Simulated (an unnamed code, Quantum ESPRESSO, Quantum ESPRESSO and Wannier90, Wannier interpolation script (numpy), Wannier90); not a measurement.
# Spin Hall response of Ru

How well does Ru turn a charge current into a spin current?

Main program and level: Quantum ESPRESSO and Wannier90; PBE, plane waves, spinors with spin–orbit coupling; Wannier interpolation.

Report form: the programs' logs are mostly left out.

## (1) The starting structure

Symmetry: P6_3/mmc, No. 194, hexagonal system. Conventional cell: a = 2.706 Å, b = 2.706 Å, c = 4.282 Å, α = 90.00°, β = 90.00°, γ = 120.00°. Ru has 12 Ru at 2.65 to 2.71 Å nearest.

The cell is taken from the Crystallography Open Database. 

## (2) SCF on spinors

Without spin–orbit coupling the spin Hall conductivity of a non-magnetic crystal vanishes, so the run uses two-component states. It also sets the energy scale for the windows of the Wannier step.

File scf.in:

```
&control
  calculation = 'scf', prefix = 'w', outdir = './tmp', pseudo_dir = './pseudo'
/
&system
  ibrav = 0, nat = 2, ntyp = 1
  ecutwfc = 71
  occupations = 'smearing', smearing = 'mp', degauss = 0.009996
  nbnd = 55
  noncolin = .true., lspinorb = .true.
/
&electrons
  conv_thr = 1e-09, mixing_beta = 0.4, mixing_mode = 'local-TF', electron_maxstep = 100
/
CELL_PARAMETERS angstrom
 2.70580000 0.00000000 0.00000000
 -1.35290000 2.34329154 0.00000000
 0.00000000 0.00000000 4.28190000
ATOMIC_SPECIES
 Ru 1.0 Ru.upf
ATOMIC_POSITIONS crystal
 Ru 0.33333333 0.66666667 0.25000000
 Ru 0.66666667 0.33333333 0.75000000
K_POINTS automatic
 9 9 5 0 0 0
```

Launch:

```sh
$ OMP_NUM_THREADS=1 mpirun -n 2 pw.x -nk 2 -in scf.in > scf.out
```

Wall time 1.8 min (2 MPI ranks of Arm Neoverse N1, shared host).

This step gave:

* Fermi energy: 23.82 eV

The run, held to time reversal, converged; its Fermi energy lies at 23.82 eV on this program's zero.

## (3) Reference path

A path that lies mostly off the mesh serves as the test of the interpolation.

File bands.in:

```
&control
  calculation = 'bands', prefix = 'w', outdir = './tmp', pseudo_dir = './pseudo', verbosity = 'low'
/
&system
  ibrav = 0, nat = 2, ntyp = 1
  ecutwfc = 71
  occupations = 'smearing', smearing = 'mp', degauss = 0.009996
  nbnd = 55
  noncolin = .true., lspinorb = .true.
/
&electrons
  conv_thr = 1e-09, mixing_beta = 0.4, mixing_mode = 'local-TF', electron_maxstep = 100, diago_full_acc = .true.
/
CELL_PARAMETERS angstrom
 2.70580000 0.00000000 0.00000000
 -1.35290000 2.34329154 0.00000000
 0.00000000 0.00000000 4.28190000
ATOMIC_SPECIES
 Ru 1.0 Ru.upf
ATOMIC_POSITIONS crystal
 Ru 0.33333333 0.66666667 0.25000000
 Ru 0.66666667 0.33333333 0.75000000
K_POINTS crystal_b
6
 0.00000000 0.00000000 0.00000000 10
 0.50000000 0.00000000 0.00000000 10
 0.33333333 0.33333333 0.00000000 10
 0.00000000 0.00000000 0.00000000 10
 0.00000000 0.00000000 0.50000000 10
 0.50000000 0.00000000 0.50000000 10
```

Launch:

```sh
$ OMP_NUM_THREADS=1 mpirun -n 2 pw.x -nk 2 -in bands.in > bands.out
```

Run time: 1.8 min. Hardware: 2 MPI ranks.

## (4) States on the Wannier mesh

This interface needs every point of a uniform mesh, without symmetry, and many empty states for the outer window.

File nscf.in:

```
&control
  calculation = 'nscf', prefix = 'w', outdir = './tmp', pseudo_dir = './pseudo', verbosity = 'low'
/
&system
  ibrav = 0, nat = 2, ntyp = 1
  ecutwfc = 71
  occupations = 'smearing', smearing = 'mp', degauss = 0.009996
  nbnd = 90
  noncolin = .true., lspinorb = .true.
  nosym = .true., noinv = .true.
/
&electrons
  conv_thr = 1e-09, mixing_beta = 0.4, mixing_mode = 'local-TF', electron_maxstep = 100, diago_full_acc = .true.
/
CELL_PARAMETERS angstrom
 2.70580000 0.00000000 0.00000000
 -1.35290000 2.34329154 0.00000000
 0.00000000 0.00000000 4.28190000
ATOMIC_SPECIES
 Ru 1.0 Ru.upf
ATOMIC_POSITIONS crystal
 Ru 0.33333333 0.66666667 0.25000000
 Ru 0.66666667 0.33333333 0.75000000
K_POINTS crystal
108
 0.0000000000 0.0000000000 0.0000000000 0.00925926
 0.0000000000 0.0000000000 0.3333333333 0.00925926
 0.0000000000 0.0000000000 0.6666666667 0.00925926
 ... (the rest of the uniform mesh)
```

Launch:

```sh
$ OMP_NUM_THREADS=1 mpirun -n 2 pw.x -nk 2 -in nscf.in > nscf.out
```

The job ended after 7.9 min (2 MPI ranks; 16 min of CPU time).

## (5) The interface to Wannier90

Overlaps between neighbouring points give spreads and the position operator; the spin matrices serve the spin current.

File pw2wan.in:

```
&inputpp
  outdir = './tmp', prefix = 'w', seedname = 'w'
  write_mmn = .true., write_amn = .true., write_spn = .true., spn_formatted = .true.
/
```

Launch:

```sh
$ OMP_NUM_THREADS=1 mpirun -n 2 pw2wannier90.x -in pw2wan.in > pw2wannier90.out
```

It took 98 s on 2 MPI ranks.

## (6) Wannier90

Wannier90 first disentangles the subspace, then fixes the gauge.

File w.win:

```
num_wann = 36
num_bands = 74
exclude_bands = 1-16
dis_win_max = 68.82
dis_froz_max = 26.82
dis_num_iter = 200
dis_conv_tol = 1e-7
dis_mix_ratio = 0.8
num_iter = 200
conv_tol = 1e-6
conv_window = 4
num_print_cycles = 50
guiding_centres = true
spinors = true
spn_formatted = true
write_u_matrices = true
begin projections
f=0.333333,0.666667,0.250000:s;p;d
f=0.666667,0.333333,0.750000:s;p;d
end projections
begin unit_cell_cart
ang
 2.70580000 0.00000000 0.00000000
 -1.35290000 2.34329154 0.00000000
 0.00000000 0.00000000 4.28190000
end unit_cell_cart
begin atoms_frac
Ru 0.33333333 0.66666667 0.25000000
Ru 0.66666667 0.33333333 0.75000000
end atoms_frac
mp_grid = 6 6 3
begin kpoints
 0.0000000000 0.0000000000 0.0000000000
 0.0000000000 0.0000000000 0.3333333333
 0.0000000000 0.0000000000 0.6666666667
 ... (the rest of the uniform mesh)
end kpoints
```

Launch:

```sh
$ OMP_NUM_THREADS=1 mpirun -n 2 wannier90.x w > wannier90.out
```

Wannier90's subspace iteration was stopped at its cap, which is common practice; the check of the interpolation is the first test of the model.

Numbers from this step:

| Property | Result |
| --- | --- |
| gauge-invariant spread | 28.63 Å² |
| diagonal spread | 0.02204 Å² |
| off-diagonal spread | 8.007 Å² |
| total spread | 36.66 Å² |

## (7) Check of the interpolation

Before any sum the model is held against the path.

File w.win:

```
(the same file with)
geninterp = true
```

Launch:

```sh
$ OMP_NUM_THREADS=1 postw90.x w > geninterp.out
```

Wannier model against the run's bands. Electronic bands along the path, in eV, zero at the Fermi level; # counts the bands kept:

```csv
point,#13,#14,#15,#16,#17,#18,#19,#20
Γ,-1.90,-1.90,-1.54,-1.54,-1.39,-1.39,1.00,1.00
halfway,-1.63,-1.63,-1.00,-1.00,-0.74,-0.74,-0.43,-0.43
M,-1.62,-1.62,1.31,1.31,1.67,1.67,1.87,1.87
halfway,-1.54,-1.54,1.01,1.01,1.38,1.38,1.56,1.56
K,-1.19,-1.19,0.83,0.83,0.97,0.97,1.34,1.34
halfway,-1.58,-1.58,-1.01,-1.01,-0.20,-0.20,0.63,0.63
Γ,-1.90,-1.90,-1.54,-1.54,-1.39,-1.39,1.00,1.00
halfway,-2.27,-2.27,-0.77,-0.77,-0.70,-0.70,-0.66,-0.66
A,-2.76,-2.76,-2.71,-2.71,0.34,0.34,0.42,0.42
halfway,-1.69,-1.69,-1.68,-1.68,0.42,0.42,0.43,0.43
L,0.32,0.32,0.33,0.33,1.55,1.55,1.58,1.58
```

The same for DFT:

| point | #13 | #14 | #15 | #16 | #17 | #18 | #19 | #20 |
| --- | --- | --- | --- | --- | --- | --- | --- | --- |
| Γ | -1.90 | -1.90 | -1.54 | -1.54 | -1.39 | -1.39 | 1.00 | 1.00 |
| M | -1.62 | -1.62 | 1.31 | 1.31 | 1.67 | 1.67 | 1.87 | 1.87 |
| K | -1.19 | -1.19 | 0.83 | 0.83 | 0.97 | 0.97 | 1.34 | 1.34 |
| Γ | -1.90 | -1.90 | -1.54 | -1.54 | -1.39 | -1.39 | 1.00 | 1.00 |
| A | -2.74 | -2.74 | -2.74 | -2.74 | 0.41 | 0.41 | 0.41 | 0.41 |
| L | 0.34 | 0.34 | 0.34 | 0.34 | 1.57 | 1.57 | 1.57 | 1.57 |

Numbers from this step:

| Property | Result |
| --- | --- |
| miss along the path near the Fermi energy, r.m.s. | 0.0136 eV |
| miss along the path near the Fermi energy, largest | 0.0774 eV |

## (8) Sums over the zone

Now the model is summed over the zone. Several meshes show the convergence; the finer ones use the symmetry of the state to skip equivalent points.

A script takes Wannier90's subspace and gauge as they are, with no iterations of its own, and reads the exact spin matrices. Pairs of states closer than 0.02 eV are damped in the spin and orbital sums (the key broadening serves the optics alone). Meshes are rounded to multiples of the Wannier mesh, and the results are averaged over the point group, which imposes its zeros and equalities. 

File berry.in:

```
seed = w
model = wannier90
reduce_mesh = true
fermi_energy = 23.82120
temperature = 300
threads = 2
electrons = 16
meshes = 24 24 12  54 54 27  78 78 39
outer_window = 15.53 68.82
frozen_window = 15.53 26.82
broadening = 0.05
```

Launch:

```sh
$ python berry.py berry.in
```

Run time: 97 s. Hardware: 2 threads; peak memory 0.49 GiB.

Counting electrons on the dense mesh moves the Fermi energy by -91 meV from the typed one; the mesh and smearing of the self-consistent run and the miss of the model all enter. All sums of the script use the moved value.

The model follows the run's bands within 1.5 eV of the Fermi energy to 14 meV r.m.s. and 77 meV at worst, inside the 50 and 400 meV that were set as limits.

On the meshes from coarse to fine the spin Hall component z:xy at 300 K reads 6, 63 and 59 (hbar/e) S/cm. The last step changes it by about 7 %.

T = 300 K, mesh [78, 78, 39]. The spin Hall conductivity by shift of the Fermi energy, zero at the neutral filling; values in (hbar/e) S/cm:

| shift of the Fermi energy (eV) | z:xy | x:yz | y:zx |
| --- | --- | --- | --- |
| -1.50 | -207 | -147 | -234 |
| -1.40 | -229 | -188 | -291 |
| -1.30 | -352 | -155 | -242 |
| -1.20 | -332 | 60.6 | -63.7 |
| -1.10 | -238 | 140 | -35 |
| -1.00 | -264 | 158 | -23.1 |
| -0.90 | -340 | 174 | 95 |
| -0.80 | -279 | 214 | 208 |
| -0.65 | -152 | 325 | 420 |
| -0.55 | -187 | 204 | 328 |
| -0.45 | -186 | 161 | 277 |
| -0.35 | -158 | 22.6 | 125 |
| -0.25 | -105 | 25.2 | 108 |
| -0.15 | -49.8 | 48.1 | 106 |
| -0.05 | 10.7 | 75.2 | 120 |
| 0.00 | 59.2 | 93.7 | 133 |
| 0.05 | 90.3 | 111 | 143 |
| 0.15 | 141 | 140 | 158 |
| 0.25 | 211 | 170 | 175 |
| 0.35 | 219 | 183 | 175 |
| 0.45 | 270 | 228 | 218 |
| 0.55 | 290 | 304 | 307 |
| 0.65 | 363 | 492 | 510 |
| 0.80 | 330 | 521 | 567 |
| 0.90 | 204 | 395 | 504 |
| 1.00 | 66.3 | 554 | 626 |
| 1.10 | 158 | 601 | 665 |
| 1.20 | 684 | 614 | 697 |
| 1.30 | 787 | 708 | 825 |
| 1.40 | 866 | 850 | 1025 |
| 1.50 | 1038 | 1044 | 1287 |

The orbital current is built from atom-centred L of all projected shells; its size, and at times its sign, hang on that choice and on the model.

T = 300 K, mesh [78, 78, 39]. Table of orbital Hall conductivity by shift of the Fermi energy, zero at the neutral filling; values in (hbar/e) S/cm:

```csv
shift of the Fermi energy (eV),z:xy,x:yz,y:zx
-1.50,5872,6508,3871
-1.35,6008,6628,4218
-1.20,5742,6706,4606
-1.05,5434,6745,5040
-0.95,5313,6850,5295
-0.80,5438,7010,5511
-0.65,6016,7140,5410
-0.50,6343,7180,5429
-0.35,6372,7191,5405
-0.20,6394,7413,5467
-0.05,6437,7642,5482
0.00,6397,7709,5523
0.05,6398,7783,5538
0.20,6201,7954,5704
0.35,5954,8100,5897
0.50,5630,7922,6216
0.65,5320,7253,6409
0.80,5005,6091,6334
0.95,4434,5032,6182
1.05,4286,4502,5801
1.20,3871,3823,4195
1.35,3446,3146,2280
1.50,2062,2382,449
```

Lorentzian half width 0.05 eV; sound only where both levels lie in the frozen window. Table of interband conductivity by photon energy:

```
photon energy (eV)  Re xx = Re yy (S/cm)  Re zz (S/cm)
             0.000                   829          1012
             0.200                  1953          2269
             0.400                  1731          2459
             0.600                  1725          4166
             0.800                  2030         10280
             1.000                  2924         11916
             1.200                  4277          7734
             1.400                  6773          7781
             1.600                  9781          9604
             1.800                 15115         12314
             2.000                 18039         13757
             2.200                 21249         14233
             2.400                 17910         11950
             2.600                 15862          9795
             2.800                 14873          9461
             3.000                 16277         10709
             3.200                 15190         10713
             3.400                 11193         10348
             3.600                  9252         10777
             3.800                  8031         12971
             4.000                  7171         12923
             4.200                  6157          8900
             4.400                  6303          7295
             4.600                  6827          6286
             4.800                  6393          5302
             5.000                  5007          4906
             5.200                  4497          4634
             5.400                  4423          4157
             5.600                  4128          3644
             5.800                  3690          3438
             6.000                  3601          3447
```

## (9) Spin Hall conductivity by postw90

postw90 gives one component by its own formula, as a check of size and sign.

File w.win:

```
(the same file with)
berry = true
berry_task = shc
shc_method = qiao
berry_kmesh = 18 18 9
shc_alpha = 2
shc_beta = 3
shc_gamma = 1
kubo_adpt_smr = false
kubo_smr_fixed_en_width = 0.02
fermi_energy_min = 22.8212
fermi_energy_max = 24.8212
fermi_energy_step = 0.1
```

Launch:

```sh
$ OMP_NUM_THREADS=1 mpirun -n 2 postw90.x w > shc.out
```

T = 0 K, mesh [18, 18, 9]. Spin Hall conductivity, x:yz against shift of the Fermi energy, zero at the Fermi energy typed for the model:

```csv
shift of the Fermi energy (eV),"spin Hall conductivity, x:yz ((hbar/e) S/cm)"
-1.000,-125
-0.900,-86.3
-0.800,440
-0.700,258
-0.600,41.8
-0.500,27.2
-0.400,44.6
-0.300,118
-0.200,93.1
-0.100,40.4
0.000,59.6
0.100,62.3
0.200,205
0.300,118
0.400,141
0.500,214
0.600,658
0.700,462
0.800,253
0.900,362
1.000,436
```

The scan is centred on the Fermi energy typed for the model. At zero temperature and on this coarse mesh it is a rough check: at zero shift it gives 59.6, and the dense sum at 300 K gave 93.7 for this component, at a Fermi energy moved by -91 meV.

## (10) Results

```json
{"spin Hall conductivity z:xy (spin:current,field) at 300 K": "59 (hbar/e) S/cm", "orbital Hall conductivity z:xy at 300 K, atom-centred L of all projected shells": "6397 (hbar/e) S/cm", "Wannier functions": "36, miss along the path 14 meV r.m.s. near the Fermi energy"}
```

**Reading.** The spin Hall conductivity z:xy is 59 (hbar/e) S/cm (in doubt, see below). Within ±1.0 eV this spin Hall component is largest in size, about 363, with the Fermi energy shifted by 0.65 eV, and it changes sign in that range; away from zero shift the mesh wasn't checked. The largest component of the tensor is another one, x:zy with -133 on the last mesh and -140 on the one before. In doubt: the spin Hall value (on the coarsest mesh the averaging over the point group removed a part that isn't small against it). Only the intrinsic part is computed; wherever there are carriers, scattering adds side-jump and skew parts of either sign.

[Logs and program files are shortened in this print: banners, set-up blocks, solver, clock and traceback lines can be left out without a mark of their own.]

[Logs are printed without paths, hosts, clocks, repeated set-up lines and the standing remarks that a program may print on its own settings, such as how far it seeks lower states.]

[Hosts, paths, dates, database ids (printed as entryN), source tags and the programs' standing remarks are cut or masked in the printed files.]

[Where a cell is said to come from a database of computed structures, the database is the Materials Project.]

[Lattice constants of own cells that a recipe calls measured were typed without a cited source.]

[This study's Quantum ESPRESSO runs used version 7.5.]
